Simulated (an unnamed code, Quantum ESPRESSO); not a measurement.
**AlN (P6_3mc): modes at Γ and the response to a field**

Which modes does AlN (P6_3mc) have at the zone centre?

Calculated with Quantum ESPRESSO 7.5; DFT PBE, scalar-relativistic, plane waves, GBRV ultrasoft pseudopotentials.

**What experiment says.**

“Electronic structure and chemical bonding anisotropy investigation of wurtzite AlN” (2011, arxiv:1112.6088) quotes from earlier work for AlN, wurtzite (literature value): lattice constant a (a lattice parameter, reported experimental value) 3.111 Å [Literature experimental value cited in the paper's theory part].

For AlN, wurtzite (20 um thick crystal grown on sapphire by vapor phase epitaxy, 300 K), “Bond-bending modes and stability of tetrahedral semiconductors under high pressure: a puzzle of AlN” (2003, arxiv:cond-mat/0301045) gives, by Raman, backscattering, 514.5 nm: Raman mode (E2(low), bond-bending E2^1) 249 cm⁻¹; Raman mode (A1(TO)) 610 cm⁻¹; Raman mode (E2(high), E2^2) 657 cm⁻¹; Raman mode (E1(TO)) 669 cm⁻¹.

The database entry behind the starting cell differs from later determinations by our own check (inner coordinate u about 0.002 short), so it need not match the best structure at ambient conditions.

### 1. Set-up

Symmetry: P6_3mc, No. 186, hexagonal system. The conventional cell has a = 3.113 Å, b = 3.113 Å, c = 4.981 Å, α = 90.00°, β = 90.00°, γ = 120.00°. Nearest to Al lie 4 N at 1.89 Å. Nearest to N lie 4 Al at 1.89 Å. Farther neighbours and most contacts between anions are not listed.

### 2. A first look

Before anything dear is run, a loose run with smearing shows whether this is a metal and how far the cell is from rest.

probe.in

```
 &control
    calculation='scf',
    prefix='x',
    outdir='./tmp',
    pseudo_dir='./pseudo',
    tprnfor=.true.,
    tstress=.true.,
    verbosity='high',
 /
 &system
    ibrav=4,
    celldm(1)=5.88271743,
    celldm(3)=1.60006425,
    nat=4,
    ntyp=2,
    ecutwfc=45.0,
    ecutrho=270.0,
    occupations='smearing',
    smearing='gaussian',
    degauss=0.01,
 /
 &electrons
    conv_thr=1.0d-07,
    mixing_beta=0.7,
    electron_maxstep=100,
 /
ATOMIC_SPECIES
 Al     26.9815  Al.upf
 N      14.0070  N.upf
ATOMIC_POSITIONS crystal
 Al     0.333333330   0.666666670   0.000000000
 Al     0.666666670   0.333333330   0.500000000
 N      0.333333330   0.666666670   0.380000000
 N      0.666666670   0.333333330   0.880000000
K_POINTS automatic
 6 6 4 0 0 0
```

Command:

```bash
$ OMP_NUM_THREADS=1 mpirun -n 4 pw.x -nk 4 -in probe.in > probe.out
```

The log of the run:

```text
[banners, grids, parts of the stress and lines that vanish by symmetry left out]
Program PWSCF v.7.5
     bravais-lattice index     =            4
     lattice parameter (alat)  =       5.8827  a.u.
[...]
kinetic-energy cutoff     =      45.0000  Ry
     charge density cutoff     =     270.0000  Ry
     scf convergence threshold =      1.0E-07
[...]
Exchange-correlation= SLA  PW   PBE  PBE
                           (   1   4   3   4   0   0   0)
[...]
12 Sym. Ops. (no inversion) found ( 6 have fractional translation)
[...]
(     0          1          0      )
                  (     0          0          1      )
[...]
(  0.0000000  1.0000000  0.0000000 )
                  (  0.0000000  0.0000000  1.0000000 )
[...]
(     0         -1          0      )       (  0.0000000 )
[...]
(     0          0          1      )
[...]
( -0.8660254 -0.5000000  0.0000000 )
                  (  0.0000000  0.0000000  1.0000000 )
[...]
number of k points=    21  Gaussian smearing, width (Ry)=  0.0100
[...]
End of self-consistent calculation
[...]
the Fermi energy is     8.6791 ev
!    total energy              =     -54.10054211 Ry
[...]
convergence has been achieved in   9 iterations
[...]
atom    1 type  1   force =     0.00000000    0.00000000   -0.00497195
     atom    2 type  1   force =     0.00000000    0.00000000   -0.00497195
     atom    3 type  2   force =     0.00000000    0.00000000    0.00497195
     atom    4 type  2   force =     0.00000000   -0.00000000    0.00497195
[...]
Total force =     0.009944     Total SCF correction =     0.000008
[...]
total   stress  (Ry/bohr**3)                   (kbar)     P=       42.29
[...]
XML data file, charge density, pseudopotentials, collected wavefunctions

   JOB DONE.
```

Wall time 2 s (4 MPI ranks of AMD EPYC 9R45, shared host); 7.2 s of CPU time.

Numbers from this step:

```yaml
volume_per_atom: 10.45 Å³
pressure: 4.229 GPa
gap_on_the_k_mesh: 4.202 eV
```

A gap of 4.2 eV opens on this mesh, so the crystal is taken as an insulator; the start stands at 4.2 GPa.

### 3. Relaxing the cell and atoms

The harmonic expansion starts where the forces on the atoms vanish, and stress shifts the frequencies, so cell and atoms are relaxed with tight thresholds.

relax.in

```
 &control
    calculation='vc-relax',
    prefix='x',
    outdir='./tmp',
    pseudo_dir='./pseudo',
    tprnfor=.true.,
    tstress=.true.,
    forc_conv_thr=2.0d-05,
    etot_conv_thr=1.0d-07,
    nstep=40,
 /
 &system
    ibrav=4,
    celldm(1)=5.88271743,
    celldm(3)=1.60006425,
    nat=4,
    ntyp=2,
    ecutwfc=45.0,
    ecutrho=270.0,
    occupations='fixed',
    nbnd=10,
 /
 &electrons
    conv_thr=1.0d-11,
    mixing_beta=0.7,
    electron_maxstep=100,
 /
 &ions
 /
 &cell
    press_conv_thr=0.1,
 /
ATOMIC_SPECIES
 Al     26.9815  Al.upf
 N      14.0070  N.upf
ATOMIC_POSITIONS crystal
 Al     0.333333330   0.666666670   0.000000000
 Al     0.666666670   0.333333330   0.500000000
 N      0.333333330   0.666666670   0.380000000
 N      0.666666670   0.333333330   0.880000000
K_POINTS automatic
 9 9 4 0 0 0
```

Command:

```bash
$ OMP_NUM_THREADS=1 mpirun -n 4 pw.x -nk 4 -in relax.in > relax.out
```

The log of the run:

```text
[banners, grids, parts of the stress and lines that vanish by symmetry left out]
[banner, memory and clock lines left out]
Program PWSCF v.7.5

[...]
kinetic-energy cutoff     =      45.0000  Ry
     charge density cutoff     =     270.0000  Ry
     scf convergence threshold =      1.0E-11
[...]
energy convergence thresh.=      1.0E-07
     force convergence thresh. =      2.0E-05
     press convergence thresh. =      1.0E-01
     Exchange-correlation= SLA  PW   PBE  PBE
                           (   1   4   3   4   0   0   0)
[...]
12 Sym. Ops. (no inversion) found ( 6 have fractional translation)
[...]
number of k points=    36
[...]
End of self-consistent calculation
[...]
highest occupied, lowest unoccupied level (ev):     7.1086   11.3104
!    total energy              =     -54.10064414 Ry
[...]
convergence has been achieved in  15 iterations
[...]
atom    1 type  1   force =     0.00000000   -0.00000000   -0.00492653
     atom    2 type  1   force =     0.00000000    0.00000000   -0.00492653
     atom    3 type  2   force =     0.00000000    0.00000000    0.00492653
     atom    4 type  2   force =     0.00000000    0.00000000    0.00492653
     Total force =     0.009853     Total SCF correction =     0.000000
[...]
total   stress  (Ry/bohr**3)                   (kbar)     P=       42.35
[...]
number of bfgs steps    =   0
[...]
CELL_PARAMETERS (alat=  5.88271743)
[...]
ATOMIC_POSITIONS (crystal)
Al               0.3333333300        0.6666666700       -0.0005233901
Al               0.6666666700        0.3333333300        0.4994766099
N                0.3333333300        0.6666666700        0.3805233901
N                0.6666666700        0.3333333300        0.8805233901
[...]
New effective cutoffs (rho, wfc):  266.31   44.44
[...]
End of self-consistent calculation
[...]
highest occupied, lowest unoccupied level (ev):     6.8901   10.8965
!    total energy              =     -54.10157630 Ry
[...]
convergence has been achieved in   8 iterations
[...]
atom    1 type  1   force =     0.00000000   -0.00000000   -0.00054397
     atom    2 type  1   force =    -0.00000000   -0.00000000   -0.00054397
     atom    3 type  2   force =    -0.00000000   -0.00000000    0.00054397
     atom    4 type  2   force =     0.00000000    0.00000000    0.00054397
     Total force =     0.001088     Total SCF correction =     0.000000
[...]
total   stress  (Ry/bohr**3)                   (kbar)     P=       -0.92
[...]
number of bfgs steps    =   1
[...]
CELL_PARAMETERS (alat=  5.88271743)
[...]
ATOMIC_POSITIONS (crystal)
[...]
New effective cutoffs (rho, wfc):  266.41   44.46
[...]
End of self-consistent calculation
[...]
highest occupied, lowest unoccupied level (ev):     6.8964   10.9051
!    total energy              =     -54.10157759 Ry
[...]
convergence has been achieved in   6 iterations
[...]
atom    1 type  1   force =     0.00000000    0.00000000   -0.00023864
     atom    2 type  1   force =    -0.00000000   -0.00000000   -0.00023864
     atom    3 type  2   force =     0.00000000   -0.00000000    0.00023864
     atom    4 type  2   force =    -0.00000000   -0.00000000    0.00023864
     Total force =     0.000477     Total SCF correction =     0.000000
[...]
total   stress  (Ry/bohr**3)                   (kbar)     P=       -0.06
[...]
number of bfgs steps    =   2
[...]
CELL_PARAMETERS (alat=  5.88271743)
[...]
ATOMIC_POSITIONS (crystal)
[...]
New effective cutoffs (rho, wfc):  266.41   44.46
[...]
End of self-consistent calculation
[...]
highest occupied, lowest unoccupied level (ev):     6.8992   10.9073
!    total energy              =     -54.10157795 Ry
[...]
convergence has been achieved in   6 iterations
[...]
atom    1 type  1   force =     0.00000000    0.00000000   -0.00008526
     atom    2 type  1   force =     0.00000000    0.00000000   -0.00008526
[...]
Total force =     0.000171     Total SCF correction =     0.000000
[...]
total   stress  (Ry/bohr**3)                   (kbar)     P=        0.12
[...]
number of bfgs steps    =   3
[...]
CELL_PARAMETERS (alat=  5.88271743)
[...]
ATOMIC_POSITIONS (crystal)
[...]
New effective cutoffs (rho, wfc):  266.38   44.45
[...]
End of self-consistent calculation
[...]
highest occupied, lowest unoccupied level (ev):     6.9014   10.9078
!    total energy              =     -54.10157816 Ry
[...]
convergence has been achieved in   5 iterations
[...]
Total force =     0.000031     Total SCF correction =     0.000000
[...]
total   stress  (Ry/bohr**3)                   (kbar)     P=        0.11
[...]
number of bfgs steps    =   4
[...]
CELL_PARAMETERS (alat=  5.88271743)
[...]
ATOMIC_POSITIONS (crystal)
[...]
New effective cutoffs (rho, wfc):  266.36   44.45
[...]
End of self-consistent calculation
[...]
highest occupied, lowest unoccupied level (ev):     6.9015   10.9072
!    total energy              =     -54.10157818 Ry
[...]
convergence has been achieved in   5 iterations
[...]
atom    1 type  1   force =    -0.00000000   -0.00000000    0.00001107
     atom    2 type  1   force =    -0.00000000    0.00000000    0.00001107
     atom    3 type  2   force =     0.00000000    0.00000000   -0.00001107
     atom    4 type  2   force =     0.00000000    0.00000000   -0.00001107
     Total force =     0.000022     Total SCF correction =     0.000000
[...]
total   stress  (Ry/bohr**3)                   (kbar)     P=        0.03
[...]
bfgs converged in   6 scf cycles and   5 bfgs steps
[...]
End of BFGS Geometry Optimization
     Final enthalpy           =     -54.1015781784 Ry
     File ./tmp/x.bfgs deleted, as requested
[...]
CELL_PARAMETERS (alat=  5.88271743)
[...]
ATOMIC_POSITIONS (crystal)
[...]
N                0.3333333300        0.6666666700        0.3806735727
N                0.6666666700        0.3333333300        0.8806735727
[...]
Final scf calculation at the relaxed structure.
[...]
kinetic-energy cutoff     =      45.0000  Ry
     charge density cutoff     =     270.0000  Ry
     scf convergence threshold =      1.0E-13
[...]
press convergence thresh. =      1.0E-01
     Exchange-correlation= SLA  PW   PBE  PBE
                           (   1   4   3   4   0   0   0)
[...]
12 Sym. Ops. (no inversion) found ( 6 have fractional translation)
[...]
number of k points=    36
[...]
End of self-consistent calculation
[...]
highest occupied, lowest unoccupied level (ev):     6.9015   10.9071
!    total energy              =     -54.10159151 Ry
[...]
convergence has been achieved in  22 iterations
[...]
atom    1 type  1   force =    -0.00000000   -0.00000000    0.00001214
     atom    2 type  1   force =     0.00000000    0.00000000    0.00001214
     atom    3 type  2   force =    -0.00000000    0.00000000   -0.00001214
     atom    4 type  2   force =     0.00000000   -0.00000000   -0.00001214
     Total force =     0.000024     Total SCF correction =     0.000000
[...]
total   stress  (Ry/bohr**3)                   (kbar)     P=       -0.09
[...]
XML data file, charge density, pseudopotentials, collected wavefunctions
```

The job ended after 7.4 s (4 MPI ranks; 29 s of CPU time).

Step by step:

```tsv
step	energy less that of the first step (eV)	largest force (eV/Å)	pressure (GPa)	volume (Å³)
1	0.0000	0.1267	4.24	41.80
2	-0.0127	0.0140	-0.09	42.71
3	-0.0127	0.0061	-0.01	42.69
4	-0.0127	0.0022	0.01	42.69
5	-0.0127	0.0004	0.01	42.69
6	-0.0127	0.0003	0.00	42.69
7	-0.0129	0.0003	-0.01	42.69
```

```tsv
conventional cell, symmetrised	before	after	change
a (Å)	3.113	3.132	+0.6 %
b (Å)	3.113	3.132	+0.6 %
c (Å)	4.981	5.025	+0.9 %
volume (Å³/atom)	10.45	10.67	+2.1 %
```

Final coordinates:

```xyz
4
Lattice="3.1322 0.0000 0.0000 -1.5661 2.7125 0.0000 0.0000 0.0000 5.0245" Properties=species:S:1:pos:R:3 pbc="T T T"
Al    0.0000    1.8084   -0.0034
Al    1.5661    0.9042    2.5089
N     0.0000    1.8084    1.9127
N     1.5661    0.9042    4.4250
```

The last row of the table of steps is pw.x's closing run on a basis chosen anew for the final cell, so its energy can jump.

Read from the output:

```yaml
volume_per_atom: 10.67 Å³
pressure: -0.009333 GPa
gap_on_the_k_mesh: 4.006 eV
```

The volume changes by +2.1 % from the cell with which this run began.

### 4. Ground state

Perturbation theory inherits every error of the wavefunctions, so the threshold is set near the limit of the arithmetic. With a gap, occupations are fixed, which also allows the response to an electric field.

scf.in

```
 &control
    calculation='scf',
    prefix='x',
    outdir='./tmp',
    pseudo_dir='./pseudo',
    tprnfor=.true.,
    tstress=.true.,
 /
 &system
    ibrav=4,
    celldm(1)=5.91895373,
    celldm(3)=1.60417248,
    nat=4,
    ntyp=2,
    ecutwfc=45.0,
    ecutrho=270.0,
    occupations='fixed',
    nbnd=10,
 /
 &electrons
    conv_thr=1.0d-12,
    mixing_beta=0.7,
    electron_maxstep=100,
 /
ATOMIC_SPECIES
 Al     26.9815  Al.upf
 N      14.0070  N.upf
ATOMIC_POSITIONS crystal
 Al     0.333333333   0.666666667  -0.000673573
 Al     0.666666667   0.333333333   0.499326427
 N      0.333333333   0.666666667   0.380673573
 N      0.666666667   0.333333333   0.880673573
K_POINTS automatic
 9 9 4 0 0 0
```

Command:

```bash
$ OMP_NUM_THREADS=1 mpirun -n 4 pw.x -nk 4 -in scf.in > scf.out
```

The log of the run:

```text
[banners, grids, parts of the stress and lines that vanish by symmetry left out]
[banner, memory and clock lines left out]
Program PWSCF v.7.5

[...]
kinetic-energy cutoff     =      45.0000  Ry
     charge density cutoff     =     270.0000  Ry
     scf convergence threshold =      1.0E-12
[...]
Exchange-correlation= SLA  PW   PBE  PBE
                           (   1   4   3   4   0   0   0)
[...]
12 Sym. Ops. (no inversion) found ( 6 have fractional translation)
[...]
number of k points=    36
[...]
End of self-consistent calculation
[...]
highest occupied, lowest unoccupied level (ev):     6.9015   10.9071
!    total energy              =     -54.10159152 Ry
[...]
convergence has been achieved in  17 iterations
[...]
atom    1 type  1   force =     0.00000000    0.00000000    0.00001214
     atom    2 type  1   force =     0.00000000    0.00000000    0.00001214
     atom    3 type  2   force =    -0.00000000   -0.00000000   -0.00001214
     atom    4 type  2   force =     0.00000000    0.00000000   -0.00001214
     Total force =     0.000024     Total SCF correction =     0.000000
[...]
total   stress  (Ry/bohr**3)                   (kbar)     P=       -0.09
[...]
XML data file, charge density, pseudopotentials, collected wavefunctions
```

The job ended after 2.7 s (4 MPI ranks).

The cell stands at -0.0093 GPa, close enough for phonons.

[end of part 1 of 4]

[Host names and launcher messages were left out of these logs when they were recorded.]

[Logs are printed without paths, hosts, clocks, repeated set-up lines and the standing remarks that a program may print on its own settings, such as how far it seeks lower states.]

[Hosts, paths, dates, database ids (printed as entryN), source tags and the programs' standing remarks are cut or masked in the printed files.]
